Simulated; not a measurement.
# GdCo2Ge2: parallel and opposed starts, part 2 of 2

Does GdCo2Ge2 prefer parallel or opposed moments?

Plane-wave spin-polarised DFT; first run at PBEsol with U = 7.8 eV on Gd f; each input names its own settings.

So far. Step 2 (Order 1, typed as ferro +++): The run ends ferromagnetic, with moments up to 7.09 μB; some typed moments fell under 0.15 μB. Step 3 (Run 2 (ferri ++−)): The run ends ferromagnetic, with moments up to 7.09 μB; some typed moments fell under 0.15 μB.

In doubt: couplings from runs with rigid moments are approximate, which bears on exchange couplings and what follows from them.

## (5) Start 4: antiferro q=(1/2,1/2,1/2) +−+−−+

Level of this step: PBEsol with U = 7.8 eV on Gd f; plane-wave spin-polarised DFT, collinear, default PAW files, self-consistent single point.

The cell is doubled to 10 atoms to hold this order.

Input file input.yaml:

```yaml
crystal:
  lattice:
    - [-3.9503802362, 3.9503802362, 10.0919413514]
    - [0.0, 0.0, 10.0919413514]
    - [0.0, 3.9503802362, 0.0]
  atoms:
    - { symbol: Gd, position: [0.0, 0.0, 0.0], spin: 7.0 }
    - { symbol: Gd, position: [0.5, 0.0, 0.0], spin: -7.0 }
    - { symbol: Co, position: [0.5, 0.75, 0.5], spin: 2.0 }
    - { symbol: Co, position: [0.0, 0.75, 0.5], spin: -2.0 }
    - { symbol: Co, position: [0.0, 0.25, 0.5], spin: -2.0 }
    - { symbol: Co, position: [0.5, 0.25, 0.5], spin: 2.0 }
    - { symbol: Ge, position: [0.0, 0.37005277, 0.0] }
    - { symbol: Ge, position: [0.5, 0.37005277, 0.0] }
    - { symbol: Ge, position: [0.0, 0.62994723, 0.0] }
    - { symbol: Ge, position: [0.5, 0.62994723, 0.0] }
magnetization:
  spin_polarized: true
kpoints:
  mp_grid: { grid: [8, 16, 16] }
hamiltonian:
  xc: pbesol
  hubbard:
    sites: [{ species: Gd, l: f, u_eff: 7.8 }]
    projectors: ortho-atomic
scf:
  occupations: { method: fermi_dirac, width: 0.05 }
checkpoint:
  write: ground.run
  compress: false
  write_wavefunctions: false
  write_every: 100000
```

On the command line:

```sh
> dft run input.yaml --threads 4 --pin off --max-ram 8192MiB --backend cpu --events-out ev --progress --plain --runs-dir out
```

Numbers of over 12 decimals in the logs are rounded to 6 here.

Log:

```text
Engine: dft, aarch64-unknown-linux-gnu
Pseudopotentials: kind: paw
Pseudopotential: Gd, paw, valence charge 18, recommended cutoff 420 eV (normal), Gd.paw
Pseudopotential: Co, paw, valence charge 17, recommended cutoff 420 eV (normal), Co.paw
Pseudopotential: Ge, paw, valence charge 14, recommended cutoff 420 eV (normal), Ge.paw
Functional definition: PBEsol
  exchange = pbesol_x
  correlation = pbesol_c
Error: memory limit exceeded: the `scf loop` phase needs 8.08 GiB against the run's memory maximum of 8.00 GiB; largest carriers: wavefunctions 3.68 GiB, hubbard atomic tables 1.84 GiB, open shells' solve in a pass 0.86 GiB, open shells' way back 0.59 GiB, non-local projections 0.39 GiB; non-local projections is the array of inner products of the pseudopotential's projectors with the orbitals, which an SCF loop keeps [...]
with nothing else changed it takes a maximum of at least 8.08 GiB, with nothing to spare, and 8.89 GiB leaves up to a tenth: --max-ram 8.89GiB where that set the maximum, else more of the term that did, and with no share typed, where 8.89 GiB is over 0.88 of the host's memory or its container's limit, a share of 0.88 or more that holds the maximum too (--max-ram-frac F), where one does; The budget is ten elevenths of [...]
```

It took 19 s on 4 threads of Arm Neoverse V1, shared host; peak memory 2.2 GiB.

The input was rejected at the start.

The program's message: “Error: memory limit exceeded: the `scf loop` phase needs 8.08 GiB against the run's memory maximum of 8.00 GiB; largest carriers: wavefunctions 3.68 GiB, hubbard atomic tables 1.84 GiB, open shells' s …”

The program's reason: memory limit exceeded: the `scf loop` phase needs 8.08 GiB against the run's memory maximum of 8.00 GiB.

## (6) Start 5: antiferro q=(1/2,1/2,1/2) +−+−+−

This order needs a doubled cell of 10 atoms.

input.yaml: that of step 5 with these lines changed.

```diff
@@ -10,4 +10,4 @@
     - { symbol: Co, position: [0.0, 0.75, 0.5], spin: -2.0 }
-    - { symbol: Co, position: [0.0, 0.25, 0.5], spin: -2.0 }
-    - { symbol: Co, position: [0.5, 0.25, 0.5], spin: 2.0 }
+    - { symbol: Co, position: [0.0, 0.25, 0.5], spin: 2.0 }
+    - { symbol: Co, position: [0.5, 0.25, 0.5], spin: -2.0 }
     - { symbol: Ge, position: [0.0, 0.37005277, 0.0] }
```

Log:

```text
Engine: dft, aarch64-unknown-linux-gnu
Pseudopotentials: kind: paw
Pseudopotential: Gd, paw, valence charge 18, recommended cutoff 420 eV (normal), Gd.paw
Pseudopotential: Co, paw, valence charge 17, recommended cutoff 420 eV (normal), Co.paw
Pseudopotential: Ge, paw, valence charge 14, recommended cutoff 420 eV (normal), Ge.paw
Functional definition: PBEsol
  exchange = pbesol_x
  correlation = pbesol_c
Crystal: 10 atoms, lattice volume = 157.490 Å³
Basis set: ecut = 420 eV, 3105 PW (Γ)
[...]
SCF iter   8: F=—  HF=-55848.127100 eV  |F-HF|=—  |Δ(HF+E_count)|=   1.94e-1  Δρ=8.35e-3 (↑8.35e-3 ↓8.06e-3)  dr2=9.00e-2  dr2_m=5.10e-2  M=0.007 μB ∫|m|=15.111 μB  β_m=0.75  ethr=1.29e-4  ⟨swp⟩=2.3  Hψ=97459  notcnv=0
SCF iter   9: F=—  HF=-55848.132647 eV  |F-HF|=—  |Δ(HF+E_count)|=   5.55e-3  Δρ=1.80e-3 (↑1.53e-3 ↓1.80e-3)  dr2=4.24e-3  dr2_m=2.33e-3  M=0.004 μB ∫|m|=14.923 μB  β_m=0.75  ethr=5.62e-5  ⟨swp⟩=2.0  Hψ=83684  notcnv=0
Error: SIGTERM received: cancelled by the caller after 9 completed SCF iterations
```

Wall time 6.4 min (4 threads); peak memory 5.8 GiB.

Residual by cycle:

cycle, log10 residual and a bar from the least value:
```
        1        0.8 ##############################
        2        0.7 #############################
        3        0.2 ########################
        4        0.0 ######################
        5       -0.7 ################
        6        0.2 ########################
        7        0.8 ##############################
        8       -1.0 ############
        9       -2.4
```

The run was cut off at its time limit.

After 9 cycles the residual stands at 0.0042.

The program's message: “Error: SIGTERM received: cancelled by the caller after 9 completed SCF iterations”

## (7) Energies of the orders

Lowest of the starts tried; no proof of the ground state; magnetic atoms are those with over 0.25 μB in the lowest state with moments; «order kept» is no where a typed moment turned over or fell under 0.15 μB. Ranking, by row:

```csv
typed order,final state,order kept,energy over the lowest (meV an atom),energy (meV a magnetic atom),largest moment (μB),net moment (μB a cell),atoms
ferro +++,ferromagnetic,no,0,0,7.091,7.231,5
ferri ++-,ferromagnetic,no,0,0,7.091,7.232,5
```

## (8) Results

| Quantity | Value |
| --- | --- |
| lowest of the finished runs | ferromagnetic (typed ferro +++) |
| largest site moment in that state | 7.09 μB |
| net moment a cell in that state | 7.23 μB |

Of the runs that finished, the ferromagnetic state from the start «ferro +++» lies lowest, with moments up to 7.09 μB. A coupling run on the lowest state with moments reads a negative rotation (-6.2 meV a cell at q = (0.39, 0.39, -0.39) of its cell, a point of a coarse mesh), so another order, collinear or not, may lie lower; for orders in the ranking the self-consistent energies outweigh this reading. Not in the ranking, since the run did not finish: «antiferro q=(0,1/2,0) +−−++−», «antiferro q=(1/2,1/2,1/2) +−+−−+» and «antiferro q=(1/2,1/2,1/2) +−+−+−». When it was cut, «antiferro q=(1/2,1/2,1/2) +−+−+−» had a Harris–Foulkes energy 1.9 meV an atom below the lowest ranked state, so the ranking may miss the ground state.

**Limits.** Only free energies at a smearing of 0.05 eV are compared; with states at the Fermi level the differences shift at zero width. Only 1 distinct end states were reached, which is no proof of the ground state: further patterns and wavevectors are not in the ranking. The cell is a computed entry of a database, at its computed volume; whether it is the phase that this substance takes at low temperature was not checked, so the results belong to this structure alone. The 4f shell is half filled, so it carries no orbital moment to first order.

[Logs and program files are shortened in this print: banners, set-up blocks, solver, clock and traceback lines can be left out without a mark of their own.]

[Logs are printed without paths, hosts, clocks, repeated set-up lines and the standing remarks that a program may print on its own settings, such as how far it seeks lower states.]

[Hosts, paths, dates, database ids (printed as entryN), source tags and the programs' standing remarks are cut or masked in the printed files.]

[Where a cell is said to come from a database of computed structures, the database is the Materials Project.]
